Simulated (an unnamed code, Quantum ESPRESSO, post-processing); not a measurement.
# Screening and band shifts of 1T-SnS2, 1 layer, part 5 of 6

Wanted: polarisability and gap of 1T-SnS2, 1 layer against a perpendicular field.

Quantum ESPRESSO 7.5; plane-wave DFT, vdW-DF-cx, GBRV ultrasoft pseudopotentials made under PBE; geometry and cross-check by the unnamed code with PAW datasets.

So far. Step 11 (SCF with pw.x: field 0.3 V/Å): The dipole goes from 0.0000 to 0.0943 e Å, 0.3144 e Å per V/Å. Step 12 (Electrostatic potential): The slope in the vacuum is 0.300 eV/Å for an applied 0.30 V/Å, as it should be.

## 13. Band structure: field 0.3 V/Å

f3.bands.in

```
&control
  prefix = 'f3.bands'
  outdir = './out'
  pseudo_dir = './pseudo'
  calculation = 'bands'
  tefield = .true.
  dipfield = .true.
/
&system
  ibrav = 0
  nat = 3
  ntyp = 2
  ecutwfc = 40
  ecutrho = 200
  input_dft = 'vdw-df-cx'
  occupations = 'smearing'
  smearing = 'fd'
  degauss = 0.004
  edir = 3
  emaxpos = 0.97
  eopreg = 0.04
  eamp = 0.00583407
  nbnd = 19
/
&electrons
  conv_thr = 1e-07
  mixing_beta = 0.4
  electron_maxstep = 120
  mixing_mode = 'local-TF'
/
ATOMIC_SPECIES
  S   32.0600  s_pbe_v1.4.uspp.F.UPF
  Sn  118.7100  sn_pbe_v1.4.uspp.F.UPF
CELL_PARAMETERS angstrom
  3.70263872055919 -0.00000000000000 -0.00000000000000
  -1.85131936027960 3.20657919304017 -0.00000000000000
  -0.00000000000000 -0.00000000000000 18.81516684270000
ATOMIC_POSITIONS crystal
  S   0.666666666667 0.333333333333 0.421447597753
  Sn  0.000000000000 0.000000000000 0.500000011231
  S   0.333333333333 0.666666666667 0.578552391016
K_POINTS crystal_b
4
  0.0000000000 0.0000000000 0.0000000000 14
  0.5000000000 0.0000000000 0.0000000000 14
  0.3333333333 0.3333333333 0.0000000000 14
  0.0000000000 0.0000000000 0.0000000000 1
```

Launch:

```
$ cp -r out/f3.save out/f3.bands.save
$ cp out/f3.xml out/f3.bands.xml
$ OMP_NUM_THREADS=1 mpirun -n 4 pw.x -nk 4 -in f3.bands.in > f3.bands.out
```

The program printed:

```text
[banner, memory and clock lines left out]
Program PWSCF v.7.5 starts
[citation notice left out]

[...]
bravais-lattice index     =            0
     lattice parameter (alat)  =       6.9970  a.u.
     unit-cell volume          =    1507.5023 (a.u.)^3
     number of atoms/cell      =            3
     number of atomic types    =            2
     number of electrons       =        26.00
     number of Kohn-Sham states=           19
     kinetic-energy cutoff     =      40.0000  Ry
     charge density cutoff     =     200.0000  Ry
     Exchange-correlation= VDW-DF-CX
                           (   1   4  27   0   1   0   0)

[...]
PseudoPot. # 1 for S  read from file:
     ./pseudo/s_pbe_v1.4.uspp.F.UPF
     Pseudo is Ultrasoft + core correction, Zval =  6.0
     Generated by new atomic code, or converted to UPF format
     Using radial grid of  907 points,  6 beta functions with:
                l(1) =   0
                l(2) =   0
                l(3) =   1
                l(4) =   1
                l(5) =   2
                l(6) =   2
     Q(r) pseudized with  8 coefficients,  rinner =    1.300   1.300   1.300
                                                       1.300   1.300

     PseudoPot. # 2 for Sn read from file:
     ./pseudo/sn_pbe_v1.4.uspp.F.UPF
     Pseudo is Ultrasoft + core correction, Zval = 14.0
     Generated by new atomic code, or converted to UPF format
     Using radial grid of  891 points,  6 beta functions with:
                l(1) =   0
                l(2) =   0
                l(3) =   1
                l(4) =   1
                l(5) =   2
                l(6) =   2
     Q(r) pseudized with  8 coefficients,  rinner =    1.350   1.350   1.350
                                                       1.350   1.350

     atomic species   valence    mass     pseudopotential
     S                 6.00    32.06000     S ( 1.00)
     Sn               14.00   118.71000     Sn( 1.00)

     No symmetry found

[...]
number of k points=    43  Fermi-Dirac smearing, width (Ry)=  0.0040
[...]
Dense  grid:    72125 G-vectors     FFT dimensions: (  32,  32, 162)

     Smooth grid:    51545 G-vectors     FFT dimensions: (  30,  30, 144)

     The potential is recalculated from file :
     ./out/f3.bands.save/charge-density

     negative rho (up, down):  4.384E-05 0.000E+00

     %%%%%%%%%%%%%%%%%%%%%%%%%%%%%%%%%%%%%%%%%%%%%%%%%%%%%%%%%%%%%%%%%%%%%%%%
     %                                                                      %
     % You are using vdW-DF, which was implemented by the Thonhauser group. %
     % possible and the two reviews that describe the various versions:     %
     %                                                                      %
     %                                                                      %
     % If you are calculating stress with vdW-DF, please also cite:         %
     %                                                                      %
     %                                                                      %
     %%%%%%%%%%%%%%%%%%%%%%%%%%%%%%%%%%%%%%%%%%%%%%%%%%%%%%%%%%%%%%%%%%%%%%%%

     %%%%%%%%%%%%%%%%%%%%%%%%%%%%%%%%%%%%%%%%%%%%%%%%%%%%%%%%%%%%%%%%%%%%%%%%
     %                                                                      %
     %  vdW-DF NEWS:                                                        %
     %                                                                      %
     %  * vdW-DF3 is now available. DOI: 10.1021/acs.jctc.0c00471           %
     %    use with input_dft = 'vdW-DF3-opt1' or 'vdW-DF3-opt2'             %
     %                                                                      %
     %  * Unscreened and range-separated hybrid vdW-DF-cx functionals       %
     %    DOI: 10.1063/1.4986522 and 10.1088/1361-648X/ac2ad2               %
     %    use with input_dft = 'vdW-DF-cx0'    and 'vdW-DF-ahcx'            %
     %  * Unscreened and range-separated hybrid vdW-DF2-b86r functionals    %
     %    DOI: 10.1063/1.4986522 and DOI: 10.1103/PhysRevX.12.041003        %
     %    use with input_dft = 'vdW-DF2-br0' and 'vdW-DF2-ahbr'             %
     %                                                                      %
     %%%%%%%%%%%%%%%%%%%%%%%%%%%%%%%%%%%%%%%%%%%%%%%%%%%%%%%%%%%%%%%%%%%%%%%%

     Adding external electric field

     Computed dipole along edir(3) :
        Dipole                0.1783 Ry au,          0.4531 Debye
        Dipole field          0.0015 Ry au,

        E field amplitude [Ha a.u.]:  5.8341E-03
        Potential amp.        0.2968 Ry
        Total length         34.1333 bohr

     Starting wfcs are   17 randomized atomic wfcs +    2 random wfcs

     Band Structure Calculation
     Davidson diagonalization with overlap

     ethr =  3.85E-10,  avg # of iterations = 66.0

     End of band structure calculation

          k = 0.0000 0.0000 0.0000 (  6389 PWs)   bands (ev):

   -23.5381 -23.5381 -23.5037 -23.4793 -23.4793 -16.1180 -14.4087  -7.6996
    -3.5944  -3.3262  -3.3262  -2.9448  -2.9448  -0.6234   0.9052   2.4324
     2.4828   2.4828   3.6197

          k = 0.0357 0.0206 0.0000 (  6387 PWs)   bands (ev):

   -23.5388 -23.5374 -23.5032 -23.4798 -23.4793 -16.1044 -14.3989  -7.7037
    -3.5918  -3.4473  -3.3766  -2.9953  -2.9232  -0.5540   0.9896   2.3668
     2.5148   2.5353   3.6369

[...]
```

Hardware: 4 MPI ranks of Arm Neoverse V2, shared host.

Read from the output:

```
valence top, on the run's zero : -2.844 eV
gap by band count              : 1.504 eV
```

Band numbers count within the set of bands kept for display. The electronic bands at the labelled points (eV, zero at the highest filled level of the SCF mesh; v1 is the highest filled band, c1 the lowest empty one):

```
  point     v4     v3     v2     v1    c1    c2    c3    c4
      Γ  -0.48  -0.48  -0.10  -0.10  2.22  3.75  5.28  5.33
halfway  -1.62  -1.54  -0.52  -0.06  2.47  4.80  5.93  6.29
      M  -2.19  -1.92  -0.43  -0.23  1.51  4.75  6.35  6.42
halfway  -2.95  -2.23  -0.65  -0.39  2.24  5.76  6.15  6.62
      K  -3.43  -3.02  -0.58  -0.55  2.59  6.12  6.15  7.40
halfway  -2.57  -1.22  -0.75  -0.28  2.76  5.44  5.77  6.21
      Γ  -0.48  -0.48  -0.10  -0.10  2.22  3.75  5.28  5.33
```

Upper empty bands that drop with the field can be states of the vacuum, held by the sawtooth; they depend on the cell's width.

Along this path the valence top lies between Γ and M and the conduction bottom at M.

## 14. Density by pp.x

The density shows how far the electrons spill into the vacuum.

f0.rho.in

```
&inputpp
  prefix = 'f0'
  outdir = './out'
  filplot = 'f0.rho.dat'
  plot_num = 0
/
```

Launch:

```
$ OMP_NUM_THREADS=1 mpirun -n 4 pp.x -in f0.rho.in > f0.rho.out
```

The program printed:

```text
[banner, memory and clock lines left out]
Program POST-PROC v.7.5 starts

          URL

     ./out/f0.save/

     IMPORTANT: XC functional enforced from input :
     Exchange-correlation= VDW-DF-CX
                           (   1   4  27   0   1   0   0)
     Any further DFT definition will be discarded
     Please, verify this is what you really want

     negative rho (up, down):  4.421E-05 0.000E+00

     %%%%%%%%%%%%%%%%%%%%%%%%%%%%%%%%%%%%%%%%%%%%%%%%%%%%%%%%%%%%%%%%%%%%%%%%
     %                                                                      %
     % You are using vdW-DF, which was implemented by the Thonhauser group. %
     % possible and the two reviews that describe the various versions:     %
     %                                                                      %
     %                                                                      %
     % If you are calculating stress with vdW-DF, please also cite:         %
     %                                                                      %
     %                                                                      %
     %%%%%%%%%%%%%%%%%%%%%%%%%%%%%%%%%%%%%%%%%%%%%%%%%%%%%%%%%%%%%%%%%%%%%%%%

     %%%%%%%%%%%%%%%%%%%%%%%%%%%%%%%%%%%%%%%%%%%%%%%%%%%%%%%%%%%%%%%%%%%%%%%%
     %                                                                      %
     %  vdW-DF NEWS:                                                        %
     %                                                                      %
     %  * vdW-DF3 is now available. DOI: 10.1021/acs.jctc.0c00471           %
     %    use with input_dft = 'vdW-DF3-opt1' or 'vdW-DF3-opt2'             %
     %                                                                      %
     %  * Unscreened and range-separated hybrid vdW-DF-cx functionals       %
     %    DOI: 10.1063/1.4986522 and 10.1088/1361-648X/ac2ad2               %
     %    use with input_dft = 'vdW-DF-cx0'    and 'vdW-DF-ahcx'            %
     %  * Unscreened and range-separated hybrid vdW-DF2-b86r functionals    %
     %    DOI: 10.1063/1.4986522 and DOI: 10.1103/PhysRevX.12.041003        %
     %    use with input_dft = 'vdW-DF2-br0' and 'vdW-DF2-ahbr'             %
     %                                                                      %
     %%%%%%%%%%%%%%%%%%%%%%%%%%%%%%%%%%%%%%%%%%%%%%%%%%%%%%%%%%%%%%%%%%%%%%%%

     Adding external electric field

     Computed dipole along edir(3) :
        Dipole                0.0000 Ry au,          0.0000 Debye
        Dipole field          0.0000 Ry au,

        Potential amp.       -0.0000 Ry
        Total length         34.1333 bohr

     Calling punch_plot, plot_num =   0
     Writing data to file  f0.rho.dat
     Message from routine chdens:
     namelist plot not found or invalid, exiting

Note: The following floating-point exceptions are signalling: IEEE_UNDERFLOW_FLAG
Note: The following floating-point exceptions are signalling: IEEE_UNDERFLOW_FLAG
Note: The following floating-point exceptions are signalling: IEEE_UNDERFLOW_FLAG
Note: The following floating-point exceptions are signalling: IEEE_UNDERFLOW_FLAG
```

Read from the output:

| Quantity | Value |
| --- | --- |
| electrons by integration | 26.00 e |

Mean over planes. Valence density, planar mean against z:

```
z (Å)  valence density, planar mean (e/Å³)
  4.5                               6.2e-5
  5.0                               2.7e-4
  5.5                              0.00119
  6.0                              0.00525
  6.5                               0.0245
  7.0                                0.110
  7.5                                0.278
  8.0                                0.348
  8.5                                0.380
  9.0                                0.704
  9.5                                 1.04
 10.0                                0.473
 10.5                                0.373
 11.0                                0.325
 11.5                                0.225
 12.0                               0.0650
 12.5                               0.0139
 13.0                              0.00299
 13.5                               6.9e-4
 14.0                               1.6e-4
 14.5                               3.5e-5
```

Valence density in the ca plane at fractional y = 0.000, with atoms of Sn within 0.2 Å of it. It is the smooth field of the valence electrons, not physical close to the nuclei.

Values in e/Å³, 5 rows by 16 columns, each cell a mean:
```
0.0 0.0 0.0 0.0 0.0 0.0 0.1 2.0 3.1 0.1 0.0 0.0 0.0 0.0 0.0 0.0
0.0 0.0 0.0 0.0 0.0 0.0 0.2 0.3 0.3 0.2 0.0 0.0 0.0 0.0 0.0 0.0
0.0 0.0 0.0 0.0 0.0 0.0 0.2 0.2 0.2 0.3 0.0 0.0 0.0 0.0 0.0 0.0
0.0 0.0 0.0 0.0 0.0 0.0 0.1 0.4 0.5 0.2 0.0 0.0 0.0 0.0 0.0 0.0
0.0 0.0 0.0 0.0 0.0 0.0 0.1 2.9 4.3 0.1 0.0 0.0 0.0 0.0 0.0 0.0
```
Columns run along c (18.8 Å), rows up along a (3.7 Å). Atoms in or near the plane, at fractional coordinates: Sn at (0.50, 0.00).

The density integrates to 26.000 electrons, as the 26 of the input ask.

## 15. Density by pp.x

f2.rho.in

```
&inputpp
  prefix = 'f2'
  outdir = './out'
  filplot = 'f2.rho.dat'
  plot_num = 0
/
```

Launch:

```
$ OMP_NUM_THREADS=1 mpirun -n 4 pp.x -in f2.rho.in > f2.rho.out
```

Hardware: 4 MPI ranks.

## 16. Charge moved by a field of 0.2 V/Å

This step gave:

- largest charge moved across a plane: 0.001088 e/Å²
- dipole step: -0.9582 eV

The planar mean by z:

z (Å), planar mean (e/Å³) and a bar from the least value:
```
      2.0    0.00000 ###############
      2.5    0.00000 ###############
      3.0    0.00000 ###############
      3.5    0.00000 ###############
      4.0    0.00000 ###############
      4.5    0.00001 ###############
      5.0    0.00003 ###############
      5.5    0.00008 ################
      6.0    0.00020 ###################
      6.5    0.00047 #########################
      7.0    0.00070 ##############################
      7.5    0.00040 #######################
      8.0    0.00023 ####################
      8.5   -0.00001 ##############
      9.0   -0.00020 ##########
      9.5    0.00011 #################
     10.0    0.00019 ###################
     10.5   -0.00012 ############
     11.0   -0.00027 #########
     11.5   -0.00058 ##
     12.0   -0.00066 
     12.5   -0.00035 #######
     13.0   -0.00014 ###########
     13.5   -0.00005 #############
     14.0   -0.00002 ##############
     14.5   -0.00001 ##############
     15.0    0.00000 ###############
     15.5    0.00000 ###############
     16.0    0.00000 ###############
     16.5    0.00000 ###############
```

The running integral, electrons below z by z:

z (Å), running integral, electrons below z (e/Å²) and a bar:
```
      2.5    0.00000 
      3.0    0.00000 
      3.5    0.00000 
      4.0    0.00000 
      4.5    0.00001 
      5.0    0.00002 
      5.5    0.00005 #
      6.0    0.00012 ###
      6.5    0.00030 ########
      7.0    0.00062 #################
      7.5    0.00090 #########################
      8.0    0.00103 #############################
      8.5    0.00109 ##############################
      9.0    0.00100 ############################
      9.5    0.00097 ###########################
     10.0    0.00106 #############################
     10.5    0.00107 #############################
     11.0    0.00096 ##########################
     11.5    0.00074 #####################
     12.0    0.00040 ###########
     12.5    0.00017 #####
     13.0    0.00006 ##
     13.5    0.00002 #
     14.0    0.00001 
     14.5    0.00000 
     15.0    0.00000 
     15.5    0.00000 
     16.0    0.00000
```

## 17. Polarisability from the dipole between 0 and 0.1 V/A

Numbers from this step:

| Quantity | Value |
| --- | --- |
| change of slope in the vacuum | 0.10000 eV/Å |
| polarisability a cell | 4.521 Å³ |
| sheet polarisability 4πα/A | 4.785 Å |

Table of change of the potential energy, second field less first by z:

```
z (Å)  change of the potential energy, second field less first (eV)
  0.0                                                        -0.350
  0.5                                                        -0.651
  1.0                                                        -0.601
  1.5                                                        -0.551
  2.0                                                        -0.501
  2.5                                                        -0.451
  3.0                                                        -0.401
  3.5                                                        -0.351
  4.0                                                        -0.301
  4.5                                                        -0.251
  5.0                                                        -0.202
  5.5                                                        -0.153
  6.0                                                        -0.106
  6.5                                                       -0.0639
  7.0                                                       -0.0326
  7.5                                                       -0.0160
  8.0                                                      -0.00896
  8.5                                                      -0.00696
  9.0                                                      -0.00476
  9.5                                                       0.00127
 10.0                                                       0.00599
 10.5                                                       0.00728
 11.0                                                        0.0107
 11.5                                                        0.0205
 12.0                                                        0.0428
 12.5                                                        0.0791
 13.0                                                         0.124
 13.5                                                         0.172
 14.0                                                         0.221
 14.5                                                         0.271
 15.0                                                         0.321
 15.5                                                         0.371
 16.0                                                         0.421
 16.5                                                         0.471
 17.0                                                         0.520
 17.5                                                         0.570
 18.0                                                         0.620
 18.5                                                         0.206
```

## 18. Dipole against field

Table of dipole along the normal, dipole moment by applied field:

```
applied field (V/Å)  dipole along the normal, dipole moment (e·Å)
              0.000                                             0
              0.100                                        0.0314
              0.200                                        0.0629
              0.300                                        0.0943
```

(Part 5 of 6 ends here.)

[Logs are printed without paths, hosts, clocks, repeated set-up lines and the standing remarks that a program may print on its own settings, such as how far it seeks lower states.]

[Hosts, paths, dates, database ids (printed as entryN), source tags and the programs' standing remarks are cut or masked in the printed files.]

[Maps of the electrostatic potential energy from the unnamed code leave out the sawtooth potential of an applied field or a dipole correction, so their vacuum need not be flat; planar profiles and work functions include it.]
